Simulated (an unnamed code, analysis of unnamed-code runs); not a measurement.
# NiSO4 (Cmcm): a line between two O sites for an added hole

Aim: the energy barrier that a trapped hole meets when it moves from one O atom to another one nearby in NiSO4 (Cmcm). The model is a cell of 48 host atoms.

Main program and level: unnamed code; plane-wave PAW DFT, PBEsol+U; relaxation of all atoms of a supercell at fixed charge in a uniform background; PAW set soft_1.

**1. The structure**

The cell holds 48 atoms: 8 Ni, 8 S and 32 O. Its edges and angles: a = 10.093 Å, b = 8.158 Å, c = 9.408 Å, α = 69.7°, β = 49.3°, γ = 61.0°. It derives from NiSO4 (space group Cmcm). Nearest the centre at fractional (0.338, 0.814, 0.304): S13 at 0.87 Å, O45 at 1.21 Å, O29 at 1.21 Å, O19 at 2.11 Å, O35 at 2.12 Å, Ni2 at 2.46 Å, O38 at 2.51 Å, O23 at 2.96 Å.

Hubbard terms: Ni d 5.0 eV, O p 6.0 eV. They were chosen, not fitted, to curb self-interaction in the shells named, the trial site's among them. The two sites are O45 and O29. The cell's shortest repeat is 8.2 Å. The host's moments were started antiferromagnetic in the unit cell, high spin.

**2. The cell without the carrier**

The neutral cell is relaxed first, from small random displacements, so that bond lengths and moments with the carrier can be set beside those of a relaxed cell without it.

Input file neutral.relax/input.yaml:

```yaml
crystal:
  lattice:
    - [0.0, 7.86845165, 6.32186744]
    - [5.15690987, 1.2e-07, 6.32186729]
    - [5.15690987, 7.86845153, 1.6e-07]
  atoms:
    - { symbol: Ni, position: [0.0, 0.0, 0.0], spin: 2.0 }
    - { symbol: Ni, position: [0.0, 0.0, 0.5], spin: 2.0 }
    - { symbol: Ni, position: [0.5, 0.5, 0.0], spin: 2.0 }
    - { symbol: Ni, position: [0.5, 0.5, 0.5], spin: 2.0 }
    - { symbol: Ni, position: [0.25, 0.25, 0.25], spin: -2.0 }
    - { symbol: Ni, position: [0.25, 0.25, 0.75], spin: -2.0 }
    - { symbol: Ni, position: [0.75, 0.75, 0.25], spin: -2.0 }
    - { symbol: Ni, position: [0.75, 0.75, 0.75], spin: -2.0 }
    - { symbol: S, position: [0.050324, 0.699676, 0.300324] }
    - { symbol: S, position: [0.050324, 0.699676, 0.800324] }
    - { symbol: S, position: [0.550324, 0.199676, 0.300324] }
    - { symbol: S, position: [0.550324, 0.199676, 0.800324] }
    - { symbol: S, position: [0.449676, 0.800324, 0.199676] }
    - { symbol: S, position: [0.449676, 0.800324, 0.699676] }
    - { symbol: S, position: [0.949676, 0.300324, 0.199676] }
    - { symbol: S, position: [0.949676, 0.300324, 0.699676] }
    - { symbol: O, position: [0.011115, 0.238885, 0.023962] }
    - { symbol: O, position: [0.011115, 0.238885, 0.523962] }
    - { symbol: O, position: [0.511115, 0.738885, 0.023962] }
    - { symbol: O, position: [0.511115, 0.738885, 0.523962] }
    - { symbol: O, position: [0.488885, 0.261115, 0.476038] }
    - { symbol: O, position: [0.488885, 0.261115, 0.976038] }
    - { symbol: O, position: [0.988885, 0.761115, 0.476038] }
    - { symbol: O, position: [0.988885, 0.761115, 0.976038] }
    - { symbol: O, position: [0.226038, 0.523962, 0.238885] }
    - { symbol: O, position: [0.226038, 0.523962, 0.738885] }
    - { symbol: O, position: [0.726038, 0.023962, 0.238885] }
    - { symbol: O, position: [0.726038, 0.023962, 0.738885] }
    - { symbol: O, position: [0.273962, 0.976038, 0.261115] }
    - { symbol: O, position: [0.273962, 0.976038, 0.761115] }
    - { symbol: O, position: [0.773962, 0.476038, 0.261115] }
    - { symbol: O, position: [0.773962, 0.476038, 0.761115] }
    - { symbol: O, position: [0.097219, 0.348071, 0.151929] }
    - { symbol: O, position: [0.097219, 0.348071, 0.651929] }
    - { symbol: O, position: [0.597219, 0.848071, 0.151929] }
    - { symbol: O, position: [0.597219, 0.848071, 0.651929] }
    - { symbol: O, position: [0.098071, 0.847219, 0.152781] }
    - { symbol: O, position: [0.098071, 0.847219, 0.652781] }
    - { symbol: O, position: [0.598071, 0.347219, 0.152781] }
    - { symbol: O, position: [0.598071, 0.347219, 0.652781] }
    - { symbol: O, position: [0.402781, 0.151929, 0.348071] }
    - { symbol: O, position: [0.402781, 0.151929, 0.848071] }
    - { symbol: O, position: [0.902781, 0.651929, 0.348071] }
    - { symbol: O, position: [0.902781, 0.651929, 0.848071] }
    - { symbol: O, position: [0.401929, 0.652781, 0.347219] }
    - { symbol: O, position: [0.401929, 0.652781, 0.847219] }
    - { symbol: O, position: [0.901929, 0.152781, 0.347219] }
    - { symbol: O, position: [0.901929, 0.152781, 0.847219] }
basis:
  ecutwfc: 420
  xc_grid: 2
hamiltonian:
  xc: pbesol
  hubbard:
    sites: [{ species: Ni, l: d, u_eff: 5.0 }, { species: O, l: p, u_eff: 6.0 }]
    projectors: ortho-atomic
  pseudopotentials: { kind: paw, paw: { folder: soft_1 }, xc_functional: pbe }
kpoints:
  mp_grid: { grid: [1, 1, 1] }
magnetization:
  spin_polarized: true
  initial_magnetization: 0
  spin_locking: { lock_magnetization: hard }
scf:
  occupations: { method: fermi_dirac, width: 0.01 }
  max_iter: 120
  lower_state_search: "off"
output:
  forces: true
relax:
  f_tol: 0.02
  max_steps: 70
  random_displacement: { amplitude: 0.04, seed: 7153 }
checkpoint:
  write: "../neutral.relax.run"
  compress: false
  write_wavefunctions: true
  write_every: 100000
```

On the command line:

```console
> dft run input.yaml --threads 4 --pin off --max-ram 9420MiB --backend cpu --events-out ev --progress --plain --runs-dir out
```

Numbers of over 12 decimals in the logs are rounded to 6 here.

Log:

```text
[... repeated set-up lines and file paths are left out, and long positions are rounded to six places ...]
Engine: dft, x86_64-unknown-linux-gnu
Pseudopotentials: kind: paw
Pseudopotential: Ni, paw, valence charge 18, recommended cutoff 420 eV (normal), soft_1/Ni.paw
Pseudopotential: S, paw, valence charge 6, recommended cutoff 420 eV (normal), soft_1/S.paw
Pseudopotential: O, paw, valence charge 6, recommended cutoff 420 eV (normal), soft_1/O.paw
Functional definition: PBEsol
  exchange = pbesol_x
  correlation = pbesol_c
Crystal: 48 atoms, lattice volume = 513.043 Å³
Basis set: ecut = 420 eV, 10043 PW (Γ), exchange–correlation on 144×120×128 points (8 copies of the dense FFT grid, shifted against one another)
Bands: 240, of which v1, the nominal top of the filled ones, is band 192 counted from 1 (191 counted from 0)
Symmetry: 1 space group operations
k-points: 1
Non-local potential: Ni, projectors of the file, l = 0: 3, l = 1: 2, l = 2: 3, l = 3: 1
Non-local potential: S, projectors of the file, l = 0: 2, l = 1: 2, l = 2: 1
Non-local potential: O, projectors of the file, l = 0: 2, l = 1: 2, l = 2: 1
PAW form: soft (Blöchl's): semilocal exchange-correlation on the pseudo side does not see the compensation charge
PAW frozen core: Ni, regenerated for the run's functional, and the local potential with it (the file was generated under x = pbe(κ = 0.804, μ = 0.219515), c = pbe(β = 0.066725))
PAW frozen core: S, regenerated for the run's functional, and the local potential with it (the file was generated under x = pbe(κ = 0.804, μ = 0.219515), c = pbe(β = 0.066725))
[...]
[... 3 atoms left out ...]
  atom  23  O     -0.00217051     0.00018284     0.00057782
  [... 5 atoms left out ...]
  atom  29  O     -0.00180718    -0.00034053     0.00033306
  [... 5 atoms left out ...]
  atom  35  O     -0.00038345    -0.00031297     0.00000102
  [... 2 atoms left out ...]
  atom  38  O     -0.00006122     0.00139045    -0.00030445
  [... 6 atoms left out ...]
  atom  45  O     -0.00089056    -0.00070730     0.00006229
  [... 3 atoms left out ...]
  max |Σ_I F_I| component: 3.10e-5 eV/Å
--- Band table (eV) ---
  k-point 0 ↑: bands = ["-98.0181", "-98.0179", "-98.0178", "-98.0173", [... 232 left out ...] "16.5609", "16.5612", "16.5731", "16.5733"]
  k-point 0 ↓: bands = ["-98.0183", "-98.0180", "-98.0179", "-98.0174", [... 232 left out ...] "16.5608", "16.5611", "16.5728", "16.5731"]
Occupation matrices written to <dir>
--- Relaxed structure (5 steps of the walk, 5 accepted, 0 SCFs on fresh bases) ---
  F+E_penalty+E_count = -71363.92543106 eV   max|allowed force component| = 5.919e-3 eV/Å
  atoms:
    - { symbol: Ni, position: [0.000630, 0.000170, -0.000155] }
    - { symbol: Ni, position: [0.000611, 0.000162, 0.499837] }
    [... 1 atom left out ...]
    - { symbol: Ni, position: [0.500645, 0.500158, 0.499831] }
    - { symbol: Ni, position: [0.250623, 0.250160, 0.249854] }
[...]
- { symbol: S, position: [0.451133, 0.799646, 0.200363] }
[...]
- { symbol: O, position: [0.512892, 0.737875, 0.028458] }
[...]
- { symbol: O, position: [0.988318, 0.762439, 0.471265] }
[...]
- { symbol: O, position: [0.279220, 0.971557, 0.262115] }
    [... 5 atoms left out ...]
    - { symbol: O, position: [0.597068, 0.843102, 0.156913] }
    [... 2 atoms left out ...]
    - { symbol: O, position: [0.093541, 0.846642, 0.653366] }
    [... 6 atoms left out ...]
    - { symbol: O, position: [0.407692, 0.653721, 0.346315] }
    [... 3 atoms left out ...]
[key lines of the parts left out:]
SCF converged after 2 iterations
Magnetization: 0.0000 μB (192.0000 up, 192.0000 down)
Free energy (F): -71363.925431 eV
Fermi energy:    6.676492 (↑ 6.676458, ↓ 6.676526) eV
```

It took 15 s on 4 threads of AMD EPYC 9B45 (Zen 5), shared host; peak memory 1.1 GiB; 55 s of CPU time.

The largest displacement from an ideal site is 0.051 Å.

**3. The hole on the first site**

The nearest neighbour or neighbours of the site start displaced and the site's starting moment is changed by the carrier's spin, since a carrier doesn't trap itself in the undistorted lattice.

Input file A.relax/input.yaml:

```yaml
crystal:
  lattice:
    - [0.0, 7.86845165, 6.32186744]
    - [5.15690987, 1.2e-07, 6.32186729]
    - [5.15690987, 7.86845153, 1.6e-07]
  atoms:
    - { symbol: Ni, position: [0.00063, 0.00017, -0.000155], spin: 2.0 }
    - { symbol: Ni, position: [0.000611, 0.000162, 0.499837], spin: 2.0 }
    - { symbol: Ni, position: [0.500607, 0.500164, -0.000135], spin: 2.0 }
    - { symbol: Ni, position: [0.500645, 0.500158, 0.499831], spin: 2.0 }
    - { symbol: Ni, position: [0.250623, 0.25016, 0.249854], spin: -2.0 }
    - { symbol: Ni, position: [0.250641, 0.25016, 0.749836], spin: -2.0 }
    - { symbol: Ni, position: [0.750621, 0.75017, 0.249822], spin: -2.0 }
    - { symbol: Ni, position: [0.750622, 0.750152, 0.749846], spin: -2.0 }
    - { symbol: S, position: [0.050069, 0.700696, 0.299348] }
    - { symbol: S, position: [0.050128, 0.700686, 0.79929] }
    - { symbol: S, position: [0.550113, 0.200674, 0.299325] }
    - { symbol: S, position: [0.5501, 0.200704, 0.79934] }
    - { symbol: S, position: [0.457557, 0.819797, 0.180213] }
    - { symbol: S, position: [0.451111, 0.799644, 0.700396] }
    - { symbol: S, position: [0.951135, 0.29966, 0.200373] }
    - { symbol: S, position: [0.95114, 0.299634, 0.700375] }
    - { symbol: O, position: [0.012914, 0.237905, 0.028452] }
    - { symbol: O, position: [0.012899, 0.237876, 0.528464] }
    - { symbol: O, position: [0.512892, 0.737875, 0.028458] }
    - { symbol: O, position: [0.512864, 0.737896, 0.528484] }
    - { symbol: O, position: [0.48839, 0.262395, 0.471236] }
    - { symbol: O, position: [0.48835, 0.262452, 0.971253] }
    - { symbol: O, position: [0.988318, 0.762439, 0.471265] }
    - { symbol: O, position: [0.988387, 0.762425, 0.971202] }
    - { symbol: O, position: [0.221973, 0.52878, 0.237584] }
    - { symbol: O, position: [0.222045, 0.528779, 0.737504] }
    - { symbol: O, position: [0.722024, 0.028761, 0.237526] }
    - { symbol: O, position: [0.721998, 0.028785, 0.737579] }
    - { symbol: O, position: [0.27922, 0.971557, 0.262115] }
    - { symbol: O, position: [0.279206, 0.971564, 0.762159] }
    - { symbol: O, position: [0.779225, 0.471575, 0.262127] }
    - { symbol: O, position: [0.779227, 0.471547, 0.762137] }
    - { symbol: O, position: [0.09705, 0.343111, 0.15697] }
    - { symbol: O, position: [0.09708, 0.343068, 0.65694] }
    - { symbol: O, position: [0.597068, 0.843102, 0.156913] }
    - { symbol: O, position: [0.597039, 0.843088, 0.656973] }
    - { symbol: O, position: [0.093518, 0.846638, 0.153417] }
    - { symbol: O, position: [0.093541, 0.846642, 0.653366] }
    - { symbol: O, position: [0.59353, 0.346642, 0.153415] }
    - { symbol: O, position: [0.593547, 0.346642, 0.6534] }
    - { symbol: O, position: [0.404156, 0.157254, 0.342778] }
    - { symbol: O, position: [0.404137, 0.157295, 0.842797] }
    - { symbol: O, position: [0.904108, 0.657294, 0.342795] }
    - { symbol: O, position: [0.904183, 0.657244, 0.842746] }
    - { symbol: O, position: [0.407692, 0.653721, 0.346315], spin: 1.0 }
    - { symbol: O, position: [0.407664, 0.653709, 0.846339] }
    - { symbol: O, position: [0.907681, 0.153719, 0.346308] }
    - { symbol: O, position: [0.90769, 0.153707, 0.846323] }
total_charge: 1
basis:
  ecutwfc: 420
  xc_grid: 2
hamiltonian:
  xc: pbesol
  hubbard:
    sites: [{ species: Ni, l: d, u_eff: 5.0 }, { species: O, l: p, u_eff: 6.0 }]
    projectors: ortho-atomic
  pseudopotentials: { kind: paw, paw: { folder: soft_1 }, xc_functional: pbe }
kpoints:
  mp_grid: { grid: [1, 1, 1] }
magnetization:
  spin_polarized: true
  initial_magnetization: 1
  spin_locking: { lock_magnetization: hard }
scf:
  occupations: { method: fermi_dirac, width: 0.01 }
  max_iter: 120
  lower_state_search: "off"
output:
  forces: true
relax:
  f_tol: 0.015
  max_steps: 70
  escape_saddle: false
checkpoint:
  write: "../A.relax.run"
  compress: false
  write_wavefunctions: true
  write_every: 100000
```

Log:

```text
[...]
Crystal: 48 atoms, lattice volume = 513.043 Å³
Basis set: ecut = 420 eV, 10043 PW (Γ), exchange–correlation on 144×120×128 points (8 copies of the dense FFT grid, shifted against one another)
Bands: 240, of which v1, the nominal top of the filled ones, is band 192 counted from 1 (191 counted from 0)
Symmetry: 1 space group operations
[...]
k-points: 1
[...]
Starting moments: Σ|m| = 17 μB on 9 of 48 sites
[...]
SCF iter   1: F=—  HF=-71462.289676 eV  |F-HF|=—  |Δ(HF+E_count)|=         —  Δρ=2.29e-1 (↑2.28e-1 ↓2.29e-1)  dr2=7.30e2  dr2_m=6.42e1  M=1.000 μB ∫|m|=3.934 μB  β_m=0.30  ethr=3.10e-3  ⟨swp⟩=6.0  Hψ=2073  notcnv=0  defer=12
[...]
SCF iter  18: F=-71368.082421 eV  HF=-71368.082425 eV  |F-HF|=3.94e-6  |Δ(HF+E_count)|=   6.16e-6  Δρ=2.04e-5 (↑1.86e-5 ↓2.04e-5)  dr2=3.73e-6  dr2_m=1.46e-7  M=1.000 μB ∫|m|=16.754 μB  ethr=1.47e-9  ⟨swp⟩=5.0  Hψ=1599  notcnv=0
SCF 1 converged in 18 iterations: F = -71368.082421 eV  dr2 = 3.73e-6
[...]
relax step   1: F+E_penalty+E_count = -71368.08242112 eV  Δ(F+E_penalty+E_count) = +0.000e0 eV  max|allowed force component| = 3.375e0 eV/Å  Δτ_max = 0.0000 Å  (18 SCF iters, dr2 threshold 5.63e-6 eV, accepted)
[...]
relax step   2: F+E_penalty+E_count = -71368.31964208 eV  Δ(F+E_penalty+E_count) = -2.372e-1 eV  max|allowed force component| = 2.144e0 eV/Å  Δτ_max = 0.0395 Å  (6 SCF iters, dr2 threshold 1.00e-4 eV, accepted)
relax step   3: F+E_penalty+E_count = -71368.47087053 eV  Δ(F+E_penalty+E_count) = -1.512e-1 eV  max|allowed force component| = 4.577e-1 eV/Å  Δτ_max = 0.0560 Å  (10 SCF iters, dr2 threshold 1.00e-4 eV, accepted)
relax step   4: F+E_penalty+E_count = -71368.48296419 eV  Δ(F+E_penalty+E_count) = -1.209e-2 eV  max|allowed force component| = 1.686e-1 eV/Å  Δτ_max = 0.0220 Å  (6 SCF iters, dr2 threshold 1.31e-5 eV, accepted)
relax step   5: F+E_penalty+E_count = -71368.48720641 eV  Δ(F+E_penalty+E_count) = -4.242e-3 eV  max|allowed force component| = 8.767e-2 eV/Å  Δτ_max = 0.0121 Å  (9 SCF iters, dr2 threshold 1.78e-6 eV, accepted)
relax step   6: F+E_penalty+E_count = -71368.48834595 eV  Δ(F+E_penalty+E_count) = -1.140e-3 eV  max|allowed force component| = 3.722e-2 eV/Å  Δτ_max = 0.0045 Å  (7 SCF iters, dr2 threshold 1.04e-6 eV, accepted)
relax step   7: F+E_penalty+E_count = -71368.48857667 eV  Δ(F+E_penalty+E_count) = -2.307e-4 eV  max|allowed force component| = 2.552e-2 eV/Å  Δτ_max = 0.0021 Å  (8 SCF iters, dr2 threshold 2.50e-7 eV, accepted)
SCF iter   1: F=—  HF=-71368.487536 eV  |F-HF|=—  |Δ(HF+E_count)|=         —  Δρ=1.14e-4 (↑9.08e-5 ↓1.14e-4)  dr2=6.39e-5  dr2_m=1.26e-5  M=1.000 μB ∫|m|=16.767 μB  β_m=0.30  ethr=2.63e-7  ⟨swp⟩=4.0  Hψ=1099  notcnv=0  defer=80
[...]
SCF iter   6: F=-71368.488619 eV  HF=-71368.488619 eV  |F-HF|=3.42e-8  |Δ(HF+E_count)|=   1.13e-7  Δρ=2.77e-6 (↑2.75e-6 ↓2.77e-6)  dr2=5.93e-8  dr2_m=4.59e-9  M=1.000 μB ∫|m|=16.767 μB  ethr=2.61e-11  ⟨swp⟩=4.0  Hψ=1563  notcnv=0
SCF 8 converged in 6 iterations: F = -71368.488619 eV  dr2 = 5.93e-8
relax step   8: F+E_penalty+E_count = -71368.48861934 eV  Δ(F+E_penalty+E_count) = -4.267e-5 eV  max|allowed force component| = 9.030e-3 eV/Å  Δτ_max = 0.0012 Å  (6 SCF iters, accepted)
NSCF: frozen V_eff on 1 k-points
[...]
SCF converged after 6 iterations
Stability checked in part: among states of this total moment the steps that led to this state did not find it unstable. No probe was made; neither looks for a lower state of another moment (fixed_total_moment; see scf.lower_state_search)
Magnetization: 1.0000 μB (192.0000 up, 191.0000 down)
Absolute magnetization: 16.7507 μB (∫|ρ↑−ρ↓|, with the PAW one-centre terms)
[...]
Per-site moments (μB) at R_I (Å): [(1.765134, 0.815717), (1.762955, 0.812867), (1.762956, 0.812868), [... 45 left out ...]
Free energy (F): -71368.488619 eV
[...]
Internal energy: -71368.488619 eV  (E = F + TS)
E sigma→0 (E₀):  -71368.488619 eV
Fermi energy:    5.377987 (↑ 6.711091, ↓ 5.353106) eV
[...]
--- Forces (eV/Å), atoms counted from 1 ---
  atom   1  Ni     0.00000746    -0.00248689     0.00139525
  atom   2  Ni     0.00054514     0.00139327    -0.00180607
  [... 1 atom left out ...]
  atom   4  Ni     0.00000705     0.00001864    -0.00024221
  atom   5  Ni     0.00230665     0.00146580     0.00313694
  [... 7 atoms left out ...]
  atom  13  S      0.00004377    -0.00696662    -0.00176886
  [... 5 atoms left out ...]
  atom  19  O     -0.00087457     0.00337770    -0.00162330
  [... 3 atoms left out ...]
  atom  23  O     -0.00019157    -0.00001952     0.00104201
  [... 5 atoms left out ...]
  atom  29  O      0.00082980     0.00338290    -0.00164113
  [... 5 atoms left out ...]
  atom  35  O     -0.00004263     0.00134880     0.00511260
  [... 2 atoms left out ...]
  atom  38  O      0.00159544    -0.00176078    -0.00077936
  [... 6 atoms left out ...]
  atom  45  O     -0.00000320    -0.00245268    -0.00030699
  [... 3 atoms left out ...]
  max |Σ_I F_I| component: 4.87e-5 eV/Å
--- Band table (eV) ---
[...]
Occupation matrices written to <dir>
--- Relaxed structure (8 steps of the walk, 8 accepted, 0 SCFs on fresh bases) ---
  F+E_penalty+E_count = -71368.48861934 eV   max|allowed force component| = 9.030e-3 eV/Å
  atoms:
    - { symbol: Ni, position: [0.001368, 0.002394, -0.002374] }
    - { symbol: Ni, position: [-0.009886, 0.005927, 0.507596] }
    [... 1 atom left out ...]
    - { symbol: Ni, position: [0.504974, 0.493109, 0.506911] }
    - { symbol: Ni, position: [0.243505, 0.262285, 0.254526] }
    [... 7 atoms left out ...]
    - { symbol: S, position: [0.453262, 0.813074, 0.186947] }
    [... 5 atoms left out ...]
    - { symbol: O, position: [0.513598, 0.736717, 0.027942] }
    [... 3 atoms left out ...]
    - { symbol: O, position: [0.991876, 0.765667, 0.467517] }
    [... 5 atoms left out ...]
    - { symbol: O, position: [0.278236, 0.972080, 0.263304] }
    [... 5 atoms left out ...]
    - { symbol: O, position: [0.596997, 0.840482, 0.159540] }
    [... 2 atoms left out ...]
    - { symbol: O, position: [0.104656, 0.840288, 0.642457] }
    [... 6 atoms left out ...]
    - { symbol: O, position: [0.397489, 0.652184, 0.347838] }
    [... 3 atoms left out ...]
```

Wall time 23 s (4 threads); peak memory 1.2 GiB; 85 s of CPU time.

Step by step:

| step | energy less that of the first step (eV) | largest force component (eV/Å) |
| --- | --- | --- |
| 1 | 0.0000 | 3.3750 |
| 2 | -0.2372 | 2.1444 |
| 3 | -0.3884 | 0.4577 |
| 4 | -0.4005 | 0.1686 |
| 5 | -0.4048 | 0.0877 |
| 6 | -0.4059 | 0.0372 |
| 7 | -0.4062 | 0.0255 |
| 8 | -0.4062 | 0.0090 |

The atoms that moved most (Å):

| atom | dx | dy | dz | length |
| --- | --- | --- | --- | --- |
| O45 | 0.000 | -0.068 | -0.074 | 0.101 |
| Ni5 | 0.087 | -0.019 | 0.032 | 0.094 |
| Ni8 | -0.086 | -0.019 | 0.032 | 0.094 |
| O38 | -0.089 | 0.002 | 0.030 | 0.094 |
| O39 | 0.089 | 0.001 | 0.030 | 0.094 |
| Ni4 | 0.000 | 0.090 | -0.017 | 0.091 |
| Ni2 | 0.070 | -0.022 | -0.030 | 0.079 |
| Ni3 | -0.070 | -0.022 | -0.030 | 0.079 |

The moves above count from the input, in which the site's nearest neighbours were already displaced; the distances below compare with the cell without the carrier.

Distances from O45 without and with the hole:

| atom | without (Å) | with (Å) |
| --- | --- | --- |
| S13 | 1.44 | 1.60 |
| Ni4 | 1.98 | 2.12 |
| O19 | 2.38 | 2.38 |
| O29 | 2.38 | 2.38 |

The largest changes of the moments are 0.64 μB on O45, 0.03 μB on O29 and 0.03 μB on O19. The largest part sits on the chosen site.

[end of part 1 of 2]

[Logs are printed without paths, hosts, clocks, repeated set-up lines and the standing remarks that a program may print on its own settings, such as how far it seeks lower states.]

[Hosts, paths, dates, database ids (printed as entryN), source tags and the programs' standing remarks are cut or masked in the printed files.]
